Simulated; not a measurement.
# CsPbF3 in Imma, a phase reached by a soft mode: a soft mode frozen in

Wanted: the energy along a soft mode of CsPbF3 in Imma, a phase reached by a soft mode and the structure at the end.

Main program and level: unnamed code; DFT PBEsol, scalar-relativistic, plane waves, PAW; PAW set soft_1.

Report form: the programs' logs are mostly left out.

## (1) Starting point

The structure is orthorhombic, space group Imma (No. 74). Conventional cell: a = 6.741 Å, b = 9.524 Å, c = 6.825 Å, α = 90.00°, β = 90.00°, γ = 90.00°. Cs has 12 F at 2.98 to 3.84 Å nearest. Nearest to Pb lie 6 F at 2.43 Å. F has 2 Pb at 2.43 Å and 4 Cs at 3.09 to 3.68 Å nearest. Nearest to F lie 2 Pb at 2.43 Å and 4 Cs at 2.98 to 3.84 Å. Farther neighbours and most contacts between anions are not listed.

As a file:

```cif
data_structure
_symmetry_space_group_name_H-M 'Imma'
_symmetry_Int_Tables_number 74
_cell_length_a 6.7413
_cell_length_b 9.5243
_cell_length_c 6.8251
_cell_angle_alpha 90.000
_cell_angle_beta 90.000
_cell_angle_gamma 90.000
_cell_volume 438.21
loop_
_atom_site_label
_atom_site_type_symbol
_atom_site_symmetry_multiplicity
_atom_site_Wyckoff_symbol
_atom_site_fract_x
_atom_site_fract_y
_atom_site_fract_z
_atom_site_occupancy
Cs1 Cs 4 e 0.00000 0.75000 0.49218 1
Pb1 Pb 4 a 0.00000 0.00000 0.00000 1
F1 F 8 g 0.25000 0.96010 0.25000 1
F2 F 4 e 0.50000 0.75000 0.57099 1
```

## (2) Modes at Γ

This phase was reached earlier by freezing in an unstable mode of a structure of higher symmetry and relaxing. Its zone-centre modes can show that it is still unstable.

input.yaml

```yaml
crystal:
  lattice:
    - [-3.370643955, 4.7621347437, 3.4125662254]
    - [3.370643955, -4.7621347437, 3.4125662254]
    - [3.370643955, 4.7621347437, -3.4125662254]
  atoms:
    - { symbol: Cs, position: [0.2421758253, 0.4921758253, 0.75] }
    - { symbol: Cs, position: [0.7578241747, 0.5078241747, 0.25] }
    - { symbol: Pb, position: [0.0, 0.0, 0.0] }
    - { symbol: Pb, position: [0.5, 0.0, 0.5] }
    - { symbol: F, position: [0.2100975487, 0.5, 0.2100975487] }
    - { symbol: F, position: [0.7899024513, 0.5, 0.7899024513] }
    - { symbol: F, position: [0.7899024513, 0.0, 0.2899024513] }
    - { symbol: F, position: [0.2100975487, 0.0, 0.7100975487] }
    - { symbol: F, position: [0.320993263, 0.070993263, 0.25] }
    - { symbol: F, position: [0.679006737, 0.929006737, 0.75] }
kpoints:
  mp_grid: { grid: [6, 6, 6] }
hamiltonian:
  xc: pbesol
  pseudopotentials: { kind: paw, paw: { folder: soft_1 }, xc_functional: pbe }
scf:
  occupations: { method: fixed }
output:
  eigenvalues: true
phonons:
  method: dfpt
  dielectric: true
  rigid_motions: translations
```

Command:

```bash
> dft run input.yaml --threads 4 --pin off --max-ram 10240MiB --backend cpu --events-out ev --progress --plain --runs-dir out
```

Wall time 14 min (4 threads of Arm Neoverse V2, shared host); peak memory 5.7 GiB; 53 min of CPU time.

Numbers from this step:

```
gap on the k-mesh                                       : 2.830 eV
volume per atom                                         : 21.91 Å³
sum-rule residual before enforcement                    : 1.27e-4 eV/Å²
miss of the charge sum rule                             : 0.006355 e
estimated error of the dielectric tensor                : 0.008645
estimated error of the Born charges                     : 0.02040 e
point group                                             : mmm
highest optical mode at the zone centre (no LO-TO term) : 400.4 cm⁻¹
lowest optical zone-centre mode                         : -26.78 cm⁻¹
mean high-frequency dielectric constant                 : 3.050
largest Born charge (third of the trace)                : 3.260 e
top of the zone-centre spectrum with the field          : 400.4 cm⁻¹
```

Without the LO-TO term. Patterns of degenerate modes are one choice out of their space. The modes at Γ (shares of kinetic energy by element, %) (negative means imaginary):

| mode | frequency (cm⁻¹) | symmetry | Cs % | Pb % | F % |
| --- | --- | --- | --- | --- | --- |
| 1 | -26.8 | B3u | 11 | 0 | 89 |
| 2 | 0.0 | acoustic | 33 | 52 | 14 |
| 3 | 0.0 | acoustic | 33 | 52 | 14 |
| 4 | 0.0 | acoustic | 33 | 52 | 14 |
| 5 | 19.7 | B2g | 35 | 0 | 65 |
| 6 | 45.5 | B1g | 0 | 0 | 100 |
| 7 | 46.8 | B3u | 33 | 20 | 47 |
| 8 | 50.6 | B2u | 3 | 6 | 91 |
| 9 | 51.9 | B3g | 99 | 0 | 1 |
| 10 | 55.5 | B2u | 63 | 30 | 8 |
| 11 | 57.0 | B2g | 63 | 0 | 37 |
| 12 | 60.0 | Ag | 96 | 0 | 4 |
| 13 | 62.1 | B1u | 58 | 32 | 10 |
| 14 | 69.9 | B3u | 23 | 10 | 68 |
| 15 | 75.0 | Au | 0 | 12 | 88 |
| 16 | 83.8 | B1u | 7 | 9 | 84 |
| 17 | 102.5 | B1u | 1 | 54 | 45 |
| 18 | 104.6 | Ag | 4 | 0 | 96 |
| 19 | 112.6 | B2u | 1 | 90 | 10 |
| 20 | 113.1 | Au | 0 | 88 | 12 |
| 21 | 119.1 | B1u | 0 | 34 | 66 |
| 22 | 139.8 | B2g | 2 | 0 | 98 |
| 23 | 140.7 | B3g | 1 | 0 | 99 |
| 24 | 140.8 | B2u | 0 | 23 | 77 |
| 25 | 147.7 | B1u | 0 | 20 | 80 |
| 26 | 148.7 | B3u | 0 | 18 | 82 |
| 27 | 159.2 | Ag | 0 | 0 | 100 |
| 28 | 298.1 | B3g | 0 | 0 | 100 |
| 29 | 301.1 | B1g | 0 | 0 | 100 |
| 30 | 400.4 | B3g | 0 | 0 | 100 |

Displacements in mode 1 (-26.8 cm⁻¹), the largest set to 1:
```
Cs1 -0.15  0.00  0.00
Cs2 -0.15  0.00  0.00
Pb3  0.00  0.00  0.00
Pb4  0.00  0.00  0.00
F5   0.02  0.00 -0.41
F6   0.02  0.00 -0.41
F7   0.02  0.00  0.41
F8   0.02  0.00  0.41
F9   1.00  0.00  0.00
F10  1.00  0.00  0.00
```

Displacements in mode 5 (19.7 cm⁻¹), the largest set to 1:
```
Cs1  0.33  0.00  0.00
Cs2 -0.33  0.00  0.00
Pb3  0.00  0.00  0.00
Pb4  0.00  0.00  0.00
F5   0.00  0.43  0.00
F6   0.00 -0.43  0.00
F7   0.00  0.43  0.00
F8   0.00 -0.43  0.00
F9  -1.00  0.00  0.00
F10  1.00  0.00  0.00
```

Before it was imposed, the acoustic sum rule was missed by 1.3e-4 eV/Å² and the charge sum rule by 0.0064 e. Small misses are needed for a sound result but don't prove that mesh and cutoff are converged. The lowest optical mode is imaginary, 26.8i cm⁻¹, so the energy falls along it.

## (3) The mode frozen in, largest atomic shift 0 Å

The mode followed lies at Γ with frequency 26.8i cm⁻¹, the softest among the wavevectors solved. At small amplitude the distorted cell has space group no. 46 by a symmetry search on the positions. The undistorted cell that holds it gives the zero of energy on the same k mesh.

Changes to input.yaml since step 2:

```diff
@@ -22,8 +22,6 @@
 scf:
-  occupations: { method: fixed }
+  occupations: { method: gaussian, width: 0.02 }
 output:
+  forces: true
+  stress: true
   eigenvalues: true
-phonons:
-  method: dfpt
-  dielectric: true
-  rigid_motions: translations
```

It took 7.7 s on 4 threads; peak memory 0.85 GiB; 30 s of CPU time.

Numbers from this step:

| Quantity | Value |
| --- | --- |
| pressure | 6.19e-5 GPa |
| energy from the undistorted cell | 0 meV/atom |

At this level the gap is 2.83 eV on the k-mesh of the self-consistent run, which can miss the band edges.

## (4) The mode frozen in, largest atomic shift 0.14 Å

The atoms are moved along the unstable eigenvector, the largest shift by 0.14 Å, with the cell fixed.

input.yaml, the sections that differ from step 3:

```yaml
crystal:
  lattice:
    - [-3.370643955, 4.7621347437, 3.4125662254]
    - [3.370643955, -4.7621347437, 3.4125662254]
    - [3.370643955, 4.7621347437, -3.4125662254]
  atoms:
    - { symbol: Cs, position: [0.2421758253, 0.4953527247, 0.7531768994] }
    - { symbol: Cs, position: [0.7578241747, 0.5110010742, 0.2531768994] }
    - { symbol: Pb, position: [0.0, -7.34028e-05, -7.34028e-05] }
    - { symbol: Pb, position: [0.5, -7.34028e-05, 0.4999265972] }
    - { symbol: F, position: [0.2184157015, 0.5079900198, 0.2097694157] }
    - { symbol: F, position: [0.7982206041, 0.5079900198, 0.7895743183] }
    - { symbol: F, position: [0.7815842985, -0.0086462858, 0.2895743183] }
    - { symbol: F, position: [0.2017793959, -0.0086462858, 0.7097694157] }
    - { symbol: F, position: [0.320993263, 0.050225718, 0.229232455] }
    - { symbol: F, position: [0.679006737, 0.908239192, 0.729232455] }
# kpoints, hamiltonian, scf, output: as in step 3
```

Run time: 12 s. Hardware: 4 threads; peak memory 0.79 GiB.

This step gave:

```
pressure                         : -0.02797 GPa
gap on the k-mesh                : 2.958 eV
energy from the undistorted cell : -0.059 meV/atom
```

The energy, extrapolated to zero smearing, is -0.06 meV/atom against the undistorted cell.

The run ends at a pressure of -0.03 GPa, with forces up to 0.0074 eV/Å.

## (5) Energy along the mode, all amplitudes (two of the runs are shown above)

An imaginary frequency means negative curvature, so the energy should fall and then rise again as anharmonic terms take over.

This step gave:

* depth at the lowest point sampled: 0.059 meV/atom
* largest atomic shift at that point: 0.14 Å

Energy from the parent against largest atomic shift:

| largest atomic shift (Å) | energy from the parent (meV/atom) |
| --- | --- |
| 0.000 | 0 |
| 0.040 | -0.011 |
| 0.080 | -0.038 |
| 0.140 | -0.059 |
| 0.220 | 0.167 |
| 0.320 | 1.55 |
| 0.450 | 7.29 |

Displacement at unit largest shift by atom:

| atom | x (Å) | y (Å) | z (Å) | size |
| --- | --- | --- | --- | --- |
| Cs1 | 0.15 | 0.00 | 0.00 | 0.15 |
| Cs2 | 0.15 | 0.00 | 0.00 | 0.15 |
| Pb3 | 0.00 | 0.00 | 0.00 | 0.00 |
| Pb4 | 0.00 | 0.00 | 0.00 | 0.00 |
| F5 | -0.02 | 0.00 | 0.41 | 0.41 |
| F6 | -0.02 | 0.00 | 0.41 | 0.41 |
| F7 | -0.02 | 0.00 | -0.41 | 0.41 |
| F8 | -0.02 | 0.00 | -0.41 | 0.41 |
| F9 | -1.00 | 0.00 | 0.00 | 1.00 |
| F10 | -1.00 | 0.00 | 0.00 | 1.00 |

The lowest of the steps tried is at 0.14 Å, 0.059 meV/atom below the parent; the bottom of the well need not coincide with a step.

## (6) Relaxing from the distorted cell

Starting from the lowest point found, all atoms and the cell are let go, so that strain and other modes of the same symmetry can join in.

Changes to input.yaml since step 4:

```diff
@@ -22,3 +22,3 @@
 scf:
-  occupations: { method: gaussian, width: 0.02 }
+  occupations: { method: fixed }
 output:
@@ -27 +27,6 @@
   eigenvalues: true
+relax:
+  adjacent_minimum: "off"
+  f_tol: 0.002
+  max_steps: 120
+  cell: { stress_tol: 0.03 }
```

Wall time 99 s (4 threads); peak memory 0.85 GiB; 6.5 min of CPU time.

Step by step:

| step | energy less that of the first step (eV) | largest force component (eV/Å) | pressure (GPa) | volume (Å³) |
| --- | --- | --- | --- | --- |
| 1 | 0.0000 | 0.0062 | -0.03 | 219.11 |
| 2 | -0.0006 | 0.0073 | 0.02 | 218.92 |
| 3 | -0.0005 | 0.0040 | 0.00 | 218.98 |
| 4 | -0.0005 | 0.0019 | -0.01 | 219.00 |
| 5 | -0.0006 | 0.0016 | 0.00 | 218.96 |
| 6 | -0.0006 | 0.0013 | 0.01 | 218.95 |
| 7 | -0.0007 | 0.0018 | 0.01 | 218.94 |
| 8* | -0.0005 | 0.0018 | 0.01 | 218.94 |

Relaxation steps marked * repeat the geometry before them on a plane-wave basis chosen anew for their cell, so energy and pressure can jump there.

Forces are held to the 4 operations that the run works with; a distortion that breaks them can't arise in this run.

| conventional cell, symmetrised | before | after | change |
| --- | --- | --- | --- |
| a (Å) | 9.524 | 9.499 | -0.3 % |
| b (Å) | 6.825 | 6.838 | +0.2 % |
| c (Å) | 6.741 | 6.741 | -0.0 % |
| volume (Å³/atom) | 21.91 | 21.89 | -0.1 % |

The atoms that moved most (Å, as changes of fractional coordinates times the final cell):

| atom | dx | dy | dz | length |
| --- | --- | --- | --- | --- |
| Cs2 | 0.011 | 0.000 | -0.009 | 0.014 |
| Cs1 | 0.011 | 0.000 | 0.009 | 0.014 |
| F9 | -0.013 | 0.000 | -0.001 | 0.014 |
| F10 | -0.013 | 0.000 | 0.001 | 0.014 |
| F6 | 0.000 | -0.008 | 0.006 | 0.010 |
| F7 | 0.000 | -0.008 | -0.006 | 0.010 |
| F8 | 0.000 | 0.008 | -0.006 | 0.010 |
| F5 | 0.000 | 0.008 | 0.006 | 0.010 |

This step gave:

- pressure: 0.005688 GPa
- gap on the k-mesh: 2.966 eV
- volume per atom: 21.89 Å³

The distorted start has space group Ima2; the relaxation ends in Ima2.

## (7) The new phase in its own primitive cell

The relaxed structure is symmetrised, reduced to its primitive cell and relaxed tightly, as its phonons need.

input.yaml

```yaml
crystal:
  lattice:
    - [-4.7495632283, 3.4192306017, 3.3704313868]
    - [4.7495632283, -3.4192306017, 3.3704313868]
    - [4.7495632283, 3.4192306017, -3.3704313868]
  atoms:
    - { symbol: Cs, position: [0.4981782957, 0.7547552242, 0.2434230715] }
    - { symbol: Cs, position: [0.5113321528, 0.2547552242, 0.7565769285] }
    - { symbol: Pb, position: [0.0003020649, 0.0003020649, 0.0] }
    - { symbol: Pb, position: [0.0003020649, 0.5003020649, 0.5] }
    - { symbol: F, position: [0.5088998421, 0.2106673214, 0.2201768452] }
    - { symbol: F, position: [0.5088998421, 0.7887229969, 0.7982325207] }
    - { symbol: F, position: [0.9904904762, 0.2887229969, 0.7798231548] }
    - { symbol: F, position: [0.9904904762, 0.7106673214, 0.2017674793] }
    - { symbol: F, position: [0.0480599378, 0.2272320782, 0.3208278595] }
    - { symbol: F, position: [0.9064042187, 0.7272320782, 0.6791721405] }
kpoints:
  mp_grid: { grid: [6, 6, 6] }
hamiltonian:
  xc: pbesol
  pseudopotentials: { kind: paw, paw: { folder: soft_1 }, xc_functional: pbe }
scf:
  occupations: { method: fixed }
output:
  forces: true
  stress: true
  eigenvalues: true
relax:
  adjacent_minimum: "off"
  f_tol: 0.001
  max_steps: 60
  cell: { stress_tol: 0.01 }
```

Elapsed: 1.9 min, on 4 threads; peak memory 0.85 GiB.

Relaxation path:

| step | energy less that of the first step (eV) | largest force component (eV/Å) | pressure (GPa) | volume (Å³) |
| --- | --- | --- | --- | --- |
| 1 | 0.0000 | 0.0018 | 0.01 | 218.94 |
| 2 | 0.0000 | 0.0035 | -0.01 | 218.97 |
| 3 | 0.0000 | 0.0018 | 0.00 | 218.95 |
| 4 | 0.0000 | 0.0008 | 0.00 | 218.93 |
| 5 | 0.0000 | 0.0010 | 0.00 | 218.94 |
| 6 | -0.0001 | 0.0011 | 0.00 | 218.92 |
| 7 | -0.0001 | 0.0009 | 0.00 | 218.92 |
| 8 | -0.0001 | 0.0007 | 0.00 | 218.92 |
| 9* | 0.0000 | 0.0007 | 0.00 | 218.92 |

Relaxation steps marked * repeat the geometry before them on a plane-wave basis chosen anew for their cell, so energy and pressure can jump there.

The run keeps the 4 symmetry operations that it works with, so distortions that break them were not tested.

| conventional cell, symmetrised | before | after | change |
| --- | --- | --- | --- |
| a (Å) | 9.499 | 9.491 | -0.1 % |
| b (Å) | 6.838 | 6.844 | +0.1 % |
| c (Å) | 6.741 | 6.740 | -0.0 % |
| volume (Å³/atom) | 21.89 | 21.89 | -0.0 % |

The relaxed structure:

```
Cs Pb F
1.0
    -4.74565    3.42207    3.37008
     4.74565   -3.42207    3.37008
     4.74565    3.42207   -3.37008
Cs Pb F
2 2 6
Direct
  0.49863 0.75503 0.24360
  0.51142 0.25503 0.75640
  0.00062 0.00062 0.00000
  0.00062 0.50062 0.50000
  0.51033 0.21100 0.22131
  0.51033 0.78902 0.79933
  0.98969 0.28902 0.77869
  0.98969 0.71100 0.20067
  0.04726 0.22601 0.32124
  0.90477 0.72601 0.67876
```

Numbers from this step:

* pressure: -6.25e-4 GPa
* gap on the k-mesh: 2.992 eV
* direct gap on mesh: 2.992 eV

The largest force component left is 0.68 meV/Å and the pressure is -0.001 GPa, within the tolerances set. The cell now holds 21.89 Å³/atom.

## (8) The phases reached

The phases reached along the modes that were followed are set side by side.

Energies are those of the first relaxation, on the mesh of the frozen mode; space group, volume and gap are those of the last relaxation. Phases, by row:

| mode frozen in | space group | energy from parent (meV/atom) | volume (Å³/atom) | gap on mesh (eV) | lowest zone-centre optical mode (cm⁻¹) | largest shift (Å) |
| --- | --- | --- | --- | --- | --- | --- |
| parent | Imma | 0 | 21.91 | 2.83 | – | – |
| q = (0, 0, 0), 27i cm⁻¹ | Ima2 | -0.11 | 21.89 | 2.992 | – | 0.129 |

## (9) What came out

```
unstable mode of the parent                                                      : q = (0, 0, 0), 27i cm⁻¹
depth at the lowest point sampled                                                : 0.059 meV/atom
largest atomic shift at that point                                               : 0.14 Å
space group reached (within 0.01 Å)                                              : Ima2
energy gained over the parent (first relaxation, on the mesh of the frozen mode) : 0.113 meV/atom
volume per atom, phase reached                                                   : 21.9 Å³
gap on the k-mesh, phase reached                                                 : 2.99 eV
```

In words: Along this mode the structure falls into Ima2, 0.113 meV/atom below the parent. At the parent's cell the well is 0.059 meV/atom deep on the steps tried, with its lowest point at a shift of 0.14 Å. Relaxing atoms and cell changes the gain by +0.05 meV/atom against the lowest step (energies at zero smearing). The modes of the phase reached were not computed on this path. How so shallow a well moves with the k mesh was not tested. Each path keeps the symmetry of its pattern, so a lower phase may lie along a pattern not tried. Spin-orbit coupling is left out, which can matter for the heavy elements here. The PAW files were made for PBE and serve the other functionals too.

[Logs are printed without paths, hosts, clocks, repeated set-up lines and the standing remarks that a program may print on its own settings, such as how far it seeks lower states.]

[Hosts, paths, dates, database ids (printed as entryN), source tags and the programs' standing remarks are cut or masked in the printed files.]
